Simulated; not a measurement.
# ZnO (P6_3mc): Na_Zn, q = 0, part 2 of 2

One charge state (0) of a substitutional impurity in ZnO (P6_3mc), run in a cell of 72 host atoms with 1 Zn taken out and 1 Na put in.

Plane-wave PAW DFT, r2SCAN; relaxation and single points of a defect supercell.

So far: Set-up; Relaxation, r2SCAN.

## Step 3: Single point

Level of this step: plane-wave PAW DFT, r2SCAN; single point of a neutral defect supercell on the structure relaxed with r2SCAN; PAW set soft_1.

The relaxed structure is kept and the sampling changed to a 2×2×2 shifted mesh. This run also reports how far each state near the gap is spread, and the spin density at the nuclei.

The sampling is now a 2×2×2 shifted mesh.

File q0_M1.point/input.yaml:

```yaml
crystal:
  checkpoint: "../q0_M1.relax.run"
  host: checkpoint
basis:
  ecutwfc: 500
  xc_grid: 2
hamiltonian:
  xc: r2scan
  pseudopotentials: { kind: paw, paw: { folder: soft_1 } }
kpoints:
  mp_grid: { grid: [2, 2, 2], shift: [0.5, 0.5, 0.5] }
magnetization:
  spin_polarized: true
  initial_magnetization: 1
  spin_locking: { lock_magnetization: hard }
scf:
  occupations: { method: fermi_dirac, width: 0.01 }
  max_iter: 100
output:
  forces: true
  eigenvalues: true
  charged_corrections:
    epsilon: [5.3, 5.3, 5.34]
    static_epsilon: [10.07, 10.07, 10.93]
    defect_position: [0.444444, 0.555556, 0.500209]
  eigenstates: { localisation: true }
  populations: true
  efg: {}
  band_densities: [{ bands: [v1, v1] }, { bands: [c1, c1] }]
  write_density: true
  write_potential: true
  volumetric_format: npy
  elf: true
checkpoint:
  read: "../q0_M1.relax.run"
  write: "../q0_M1.point.run"
  compress: false
  write_wavefunctions: false
  write_every: 100000
```

Run with:

```sh
> dft run input.yaml --threads 8 --pin off --max-ram 15073MiB --backend cpu --events-out ev --progress --plain --runs-dir out
```

Numbers of over 12 decimals in the logs are rounded to 6 here.

Log:

```text
[...]
crystal.checkpoint: the structure is that of <dir>, a `relax` run, at its step 5: its result, under r2scan at a charge of 0 e; 72 atoms read, 0 with a starting moment; crystal.structure_sha256 for this input is
[...]
Crystal: 72 atoms, lattice volume = 850.248 Å³
Basis set: ecut = 500 eV, 21561 PW (Γ), exchange–correlation on 144×144×160 points (8 copies of the dense FFT grid, shifted against one another)
Bands: 395, of which v1, the nominal top of the filled ones, is band 323 counted from 1 (322 counted from 0)
Symmetry: 1 space group operations
[...]
k-points: 4 of 8 (time reversal used)
[...]
Stability of the state it starts from, as read at its close in the collinear treatment: not read, because the mixer in use, unlike msr1, does not test its closes by its own steps (another_mixer); its run was given moments
Starting moments: Σ|m| = 1 μB on 72 of 72 sites; this step starts from the density that it was given
[...]
SCF iter   1: F=—  HF=-138378.770169 eV  |F-HF|=—  |Δ(HF+E_count)|=         —  Δρ=2.53e-3 (↑6.06e-4 ↓2.53e-3)  dr2=5.51e-2  dr2_τ=6.87e-4  dr2_m=1.43e-2  M=1.000 μB ∫|m|=1.221 μB  β_m=1.20  ethr=8.38e-6  ⟨swp⟩=4.5  Hψ=21023  notcnv=0
[...]
spin=Collinear: Kerker preconditioning applied to the charge; magnetization (m = ρ↑ − ρ↓) channel mixes plain (no charge-response kernel on spin).
SCF iter   2: F=—  HF=-138378.772098 eV  |F-HF|=—  |Δ(HF+E_count)|=   1.93e-3  Δρ=9.48e-4 (↑8.55e-4 ↓9.48e-4)  dr2=3.51e-2  dr2_τ=8.96e-5  dr2_m=1.41e-4  M=1.000 μB ∫|m|=1.220 μB  β_m=1.20  ethr=8.38e-6  ⟨swp⟩=2.4  Hψ=6227  notcnv=0  κ⁻¹=1.0e0(r=1)
[...]
SCF iter  17: F=-138378.774964 eV  HF=-138378.774964 eV  |F-HF|=1.89e-8  |Δ(HF+E_count)|=   8.65e-8  Δρ=1.46e-6 (↑1.46e-6 ↓1.37e-6)  dr2=5.15e-8  dr2_τ=2.97e-10  dr2_m=3.11e-10  M=1.000 μB ∫|m|=1.221 μB  ethr=1.55e-11  ⟨swp⟩=7.9  Hψ=17457  notcnv=0
SCF 1 converged in 17 iterations: F = -138378.774964 eV  dr2 = 5.15e-8
[...]
this state was not tested for a lower state beside it, because the mixer in use, unlike msr1, does not test its closes by its own steps (another_mixer; see scf.mixing.algorithm and scf.lower_state_search)
SCF converged after 17 iterations
Magnetization: 1.0000 μB (323.0000 up, 322.0000 down)
Absolute magnetization: 1.2265 μB (∫|ρ↑−ρ↓|, with the PAW one-centre terms)
[...]
Per-site moments (μB) at R_I (Å): [(0.0054374, 0.809769), (0.0044798, 0.808477), (0.023197, 0.811024), [... 69 left out ...]
Free energy (F): -138378.774964 eV
[...]
Internal energy: -138378.768223 eV  (E = F + TS)
E sigma→0 (E₀):  -138378.771593 eV
Entropy (-TS):   -0.006740 eV (-0.094 meV/atom)
Fermi energy:    6.700103 (↑ 7.804312, ↓ 6.689276) eV
[...]
--- Forces (eV/Å), atoms counted from 1 ---
  atom   1  Zn     0.04224619     0.00590482     0.01528602
  atom   2  Zn     0.00946656     0.00245392     0.00314657
  [... 6 atoms left out ...]
  atom   9  Zn     0.02232253     0.00566217     0.00245509
  [... 1 atom left out ...]
  atom  11  O      0.02223141    -0.04374461     0.00900657
  [... 1 atom left out ...]
  atom  13  Zn    -0.00378411     0.02991385     0.00205869
  [... 19 atoms left out ...]
  atom  33  Zn     0.03015176    -0.01294189     0.05903937
  [... 1 atom left out ...]
  atom  35  O     -0.01809612     0.01591238    -0.01069598
  [... 1 atom left out ...]
  atom  37  Zn     0.00321635     0.00046247    -0.01241435
  atom  38  Na     0.02820706    -0.01924372    -0.01984155
  [... 1 atom left out ...]
  atom  40  O     -0.01960822     0.00481926     0.02431552
  [... 2 atoms left out ...]
  atom  43  O      0.05526503    -0.00190098    -0.00048239
  [... 1 atom left out ...]
  atom  45  Zn    -0.02790023     0.00222854     0.00280075
  [... 27 atoms left out ...]
  max |Σ_I F_I| component: 2.54e-2 eV/Å
--- PAW observables at the nuclei: V_zz in 10²¹ V/m², potentials from the cell's mean, atoms counted from 1 ---
  [... 16 lines on atoms farther from the defect left out ...]
  atom   9  Zn V_zz =    -2.017282   η = 0.2377   by run symmetry: allowed
            electrostatic potential = -3945.662709 V   contact ρ = 169865.957944 e/Å³   contact ρ_s (e/Å³): all electrons -0.187226, valence -0.172136
  [... 2 lines on atoms farther from the defect left out ...]
  atom  11  O  V_zz =    -5.765360   η = 0.0501   by run symmetry: allowed
[...]
atom  13  Zn V_zz =    -2.525451   η = 0.2192   by run symmetry: allowed
[...]
atom  33  Zn V_zz =    -2.052023   η = 0.1501   by run symmetry: allowed
[...]
atom  35  O  V_zz =    -5.944722   η = 0.1020   by run symmetry: allowed
[...]
atom  37  Zn V_zz =    -2.537736   η = 0.1662   by run symmetry: allowed
[...]
atom  38  Na V_zz =    +0.070754   η = 0.4621   by run symmetry: allowed
[...]
atom  40  O  V_zz =    -6.671825   η = 0.0302   by run symmetry: allowed
[...]
atom  43  O  V_zz =    -5.763534   η = 0.0494   by run symmetry: allowed
[...]
atom  45  Zn V_zz =    -2.577912   η = 0.1989   by run symmetry: allowed
[...]
--- Band table (eV; the first three rows and the last of 8) ---
[...]
[... further k-points left out ...]
--- Löwdin populations: 72 sites ---
  site symbol       q [e]    m [muB]
     0     Zn     10.5143     0.0026
     1     Zn     10.5137     0.0022
  [... 6 atoms left out ...]
     8     Zn     10.5063     0.0055
  [... 1 atom left out ...]
    10      O      7.2904     0.0649
  [... 1 atom left out ...]
    12     Zn     10.5095     0.0039
  [... 19 atoms left out ...]
    32     Zn     10.5055     0.0058
  [... 1 atom left out ...]
    34      O      7.2882     0.0698
  [... 1 atom left out ...]
    36     Zn     10.5093     0.0039
    37     Na      8.3086    -0.0026
  [... 1 atom left out ...]
    39      O      7.3040     0.0305
  [... 2 atoms left out ...]
    42      O      7.2903     0.0654
  [... 1 atom left out ...]
    44     Zn     10.5095     0.0039
  [... 27 atoms left out ...]
  spilling = 0.009050 (of n_electrons = 645.000000)
--- Band densities, each state counted as filled ---
  window                                       electrons  max residual (eV)  cut levels
  bands: [v1, v1]                    1.000000 + 1.000000             7.9e-5           0
  bands: [c1, c1]                    1.000000 + 1.000000             2.4e-4           0
```

The job ended after 6.1 min (8 threads of Arm Neoverse V1, shared host; peak memory 10 GiB; 48 min of CPU time).

Under r2SCAN at a 2×2×2 shifted mesh the largest force component on this structure is 0.07 eV/Å.

States next to the filling edge at the first k-point, on the run's own zero (eigenstates.tsv). The participation number counts the atoms that a state is spread over, of 72; bands count from 0.

```tsv
spin	band	energy (eV)	occupation	participation	largest share on	share
down	317	6.397	1.00	49.5	O40	0.05
down	318	6.420	1.00	49.8	O40	0.05
down	319	6.432	1.00	48.8	O11	0.06
down	320	6.517	1.00	40.0	O11	0.06
down	321	6.582	1.00	50.7	O40	0.05
down	322	6.686	0.59	30.8	O35	0.10
down	323	9.506	0.00	70.3	O24	0.02
down	324	10.349	0.00	59.0	Zn29	0.02
down	325	10.434	0.00	59.0	Zn34	0.03
down	326	10.675	0.00	68.3	Zn1	0.02
down	327	11.276	0.00	56.9	O32	0.03
up	317	6.355	1.00	51.3	O40	0.05
up	318	6.374	1.00	50.1	O35	0.05
up	319	6.387	1.00	42.4	O11	0.06
up	320	6.443	1.00	41.3	O35	0.06
up	321	6.540	1.00	54.1	O40	0.05
up	322	6.611	1.00	48.7	O35	0.06
up	323	9.485	0.00	70.4	O24	0.02
up	324	10.330	0.00	59.1	Zn29	0.02
up	325	10.413	0.00	59.0	Zn34	0.03
up	326	10.657	0.00	68.3	Zn1	0.02
up	327	11.259	0.00	56.9	O32	0.02
```

Valence electrons by atom (Löwdin), nearest atoms first, with the excess over far atoms of the same element, which can also hold differences between inequivalent host sites (the log counts sites from 0):

```tsv
atom	distance from the centre (Å)	electrons	excess
Na38	0.00	8.309	-
O11	2.17	7.290	-0.018
O43	2.17	7.290	-0.018
O35	2.18	7.288	-0.020
O40	2.19	7.304	-0.004
Zn45	3.22	10.510	-0.004
Zn13	3.22	10.509	-0.004
Zn37	3.22	10.509	-0.004
```

The largest moments in the atoms' spheres: O35 0.06, O43 0.05, O11 0.05, O27 0.04, O59 0.04, O51 0.04 μB.

Isotropic hyperfine couplings from the contact spin densities (Fermi contact term with core polarisation, no dipolar part), the largest:

```tsv
atom	isotope	distance from the centre (Å)	contact spin density (e/Å³)	A (MHz)
Zn30	67Zn	3.24	-0.250	-10.4
Zn62	67Zn	3.24	-0.249	-10.3
Zn46	67Zn	3.23	-0.244	-10.1
Zn14	67Zn	3.23	-0.242	-10.0
Zn70	67Zn	3.23	-0.236	-9.8
Zn6	67Zn	3.23	-0.236	-9.8
Zn54	67Zn	5.60	-0.199	-8.3
Zn33	67Zn	3.23	-0.193	-8.0
Zn41	67Zn	3.23	-0.188	-7.8
Zn9	67Zn	3.23	-0.187	-7.8
```

Spin density in the ac plane at fractional y = 0.556, through the centre, with atoms of Zn and O and Na within 0.45 Å of it.

Values in units of 1e-2 e/Å³, 13 rows by 16 columns, each cell a mean:
```
 0.0  0.3  0.2  0.0  0.1  0.0  0.2  0.6  0.0  0.0  0.0  0.0  0.4  0.1  0.0  0.0
 0.0  0.0  0.0  0.0  0.0  0.0  0.0  0.0  0.0  0.0  0.0  0.0  0.0  0.0  0.0  0.0
 0.0  0.0  0.0  0.0  0.0  0.0  0.1  0.2  0.0  0.0  0.0  0.0  0.0  0.0  0.0  0.0
 0.1  1.1  1.0  0.1  0.0  0.0  1.4  2.7  0.5  0.0  0.0  0.4  1.4  0.6  0.0  0.0
 0.1  0.8  0.6  0.0  0.0  0.0  0.3  0.6  0.1  0.0  0.0  0.3  0.9  0.4  0.0  0.0
 0.0  0.2  0.2  0.0  0.0  0.0  0.0  0.0  0.0  0.0  0.0  0.0  0.3  0.1  0.0  0.0
 0.0  2.4  1.9  0.0  0.0  0.0  0.0  0.0  0.0  0.1  0.0  0.3  3.6  0.8  0.0  0.0
 0.0  0.0  0.0  0.0  0.1  0.1  0.0  0.0  0.0  0.1  0.1 -0.1  0.0 -0.1  0.0  0.1
 0.0  0.0  0.0  0.0  0.0  0.0  0.0  0.0  0.0  0.0  0.0  0.0  0.0  0.0  0.0  0.0
 0.0  0.2  0.2  0.0  0.0  0.0  0.2  0.5  0.1  0.0  0.0  0.1  0.3  0.2  0.0  0.0
 0.2  1.9  1.6  0.1  0.0  0.1  1.9  3.5  0.7  0.0  0.0  0.6  2.2  1.1  0.0  0.0
 0.0  0.1  0.1  0.0  0.0  0.0  0.1  0.2  0.0  0.0  0.0  0.0  0.1  0.1  0.0  0.0
 0.0  0.6  0.4  0.0  0.0  0.0  0.3  0.9  0.0  0.0  0.0  0.0  0.8  0.2  0.0  0.0
```
Columns run along a (9.7 Å), rows up along c (10.4 Å). Atoms in or near the plane, at fractional coordinates: Zn at (0.11, 0.00), O at (0.11, 0.19), Zn at (0.11, 0.50), O at (0.11, 0.69), Zn at (0.44, 0.00), O at (0.44, 0.19), Na at (0.44, 0.50), O at (0.44, 0.71), Zn at (0.78, 0.00), O at (0.78, 0.19), Zn at (0.78, 0.50), O at (0.78, 0.69).

ELF in the ac plane at fractional y = 0.556, through the centre, with atoms of Zn and O and Na within 0.45 Å of it. It is the smooth field of the valence electrons, not physical close to the nuclei.

Ten even steps from '0' (0.00) to '9' (0.79), each cell a mean:
```
110001465210001365210001365
211111576211111476311111576
211111344201111344211111354
100000111001100111100000111
113321111136752111113321111
268983111289996111268984111
499897211497698211499897211
597698311599898311598698311
489996201379986201489996201
123332100011110000123332000
110011100025641001110011111
110001121055463022110001232
210001354046662154210001365
311112565103420366311111576
211112454200000344211111354
100000111000000111100000111
113321111113321111112321111
268973111268984111158973111
499897211399897211399897211
697698211597698311598598311
489996201489996201489997201
133432000123432100123432100
110011111110011111110011100
100001232110001132110001132
```
Columns run along a (9.7 Å), rows up along c (10.4 Å). Atoms in or near the plane, at fractional coordinates: Zn at (0.11, 0.00), O at (0.11, 0.19), Zn at (0.11, 0.50), O at (0.11, 0.69), Zn at (0.44, 0.00), O at (0.44, 0.19), Na at (0.44, 0.50), O at (0.44, 0.71), Zn at (0.78, 0.00), O at (0.78, 0.19), Zn at (0.78, 0.50), O at (0.78, 0.69).

Electrostatic potential energy in the ac plane at fractional y = 0.556, through the centre, with atoms of Zn and O and Na within 0.45 Å of it. With pseudopotentials it is smooth inside the atoms' cores, unlike the true potential.

Values in eV, 13 rows by 16 columns, each cell a mean:
```
  0 -32 -28   3  10   6 -24 -36  -7  10   9 -10 -36 -19   8  10
 10   8   9  10  11  11   9   8  10  11  11  10   8   9  11  11
  9  10  10   9   5   8   9   6  10   6   6  10  10  10   7   5
  6 -21 -18   7   3   7 -16 -31  -1   5   5  -1 -25  -7   6   3
  8 -14 -11  10  10  11   3  -4   9  11  10   3 -18  -3  10  10
  4 -18 -15   6  11  10  -1 -11   6  11  10  -2 -21  -8   9  11
 -6 -47 -44  -2  11   8 -28 -47  -5  11   9 -22 -50 -32   6  10
  8  -6  -4   9  11  11   5   1   9  11  11   4  -8   1  10  11
 10  11  11  10   9  10  11  11  11  10  10  11  11  11  10   9
  8   0   2   7   1   7   4  -2   8   3   4   7  -2   5   5   1
  5 -30 -24   7   7   8 -17 -32  -1   8   8  -4 -33 -14   9   8
  9  -2   0  10  11  10   4  -3   8  11  11   7  -5   4  11  11
 -5 -42 -38   0  10   5 -30 -43 -12  10   9 -17 -45 -27   7  10
```
Columns run along a (9.7 Å; values clipped at the 3rd and 97th percentile), rows up along c (10.4 Å). Atoms in or near the plane, at fractional coordinates: Zn at (0.11, 0.00), O at (0.11, 0.19), Zn at (0.11, 0.50), O at (0.11, 0.69), Zn at (0.44, 0.00), O at (0.44, 0.19), Na at (0.44, 0.50), O at (0.44, 0.71), Zn at (0.78, 0.00), O at (0.78, 0.19), Zn at (0.78, 0.50), O at (0.78, 0.69).

From the caveats of place-levels on the r2SCAN run of this state at a 2×2×2 shifted mesh, each cut to its opening words:

- charge 0 (1 μB): its moments are held at its close (magnetization.spin_locking), by a field of 0.011 eV a Bohr magneton, and its energy and levels are of the state that this [...]
- charge 0 (1 μB): flagged: stability check not made

## Step 4: What came out

```json
{
 "charge": "0",
 "total moment": "1.00 μB, locked in the input",
 "energy gained in the first finished relaxation of this state as set up": "1.72 eV, from the randomly displaced start",
 "largest displacement from the ideal sites": "0.22 Å",
 "neighbours of Na38": "O 2.17, O 2.17, O 2.18, O 2.19, Zn 3.22, Zn 3.22, Zn 3.22, Zn 3.23, Zn 3.23, Zn 3.23, Zn 3.23, Zn 3.23, Zn 3.23, Zn 3.23 Å",
 "move of Na38 off its site": "0.00 Å",
 "states at the filling edge": "filled in part",
 "largest moment in an atom's sphere": "0.06 μB on O35; 2 others come within a tenth of that"
}
```

**Reading.** At charge 0 the cell relaxes by 1.72 eV from its start (a figure that depends in part on that start) in its first finished relaxation; after the last one (r2SCAN) atoms stand up to 0.22 Å from the ideal sites. place-levels (r2SCAN) holds charge 0 at 1 μB, and puts (+1/0) at 0.00 eV (with band filling) and (0/−1) at 0.11 eV above the valence top, with a gap of 1.23 eV. The energy fell by 1.719 eV from the randomly displaced start; against the sites as typed, O40 ends farthest off, by 0.22 Å, once the mean shift is taken out. Under r2SCAN at a 2×2×2 shifted mesh, some levels at the filling edge are filled in part, under a smearing of 0.01 eV. Under r2SCAN the spin or a carrier reads as spread out; as far as it is, those hyperfine couplings shrink as the cell grows and aren't those of a centre alone. Limits: r2SCAN makes the gap too small and tends to spread out bound carriers.

[Logs are printed without paths, hosts, clocks, repeated set-up lines and the standing remarks that a program may print on its own settings, such as how far it seeks lower states.]

[Hosts, paths, dates, database ids (printed as entryN), source tags and the programs' standing remarks are cut or masked in the printed files.]

[A defect's name tells the site on which it was built; relaxed atoms can leave that site.]

[For some hosts the program warned that the k-mesh of the response run may be too coarse for force constants and the static dielectric constant; such warnings are not shown here.]
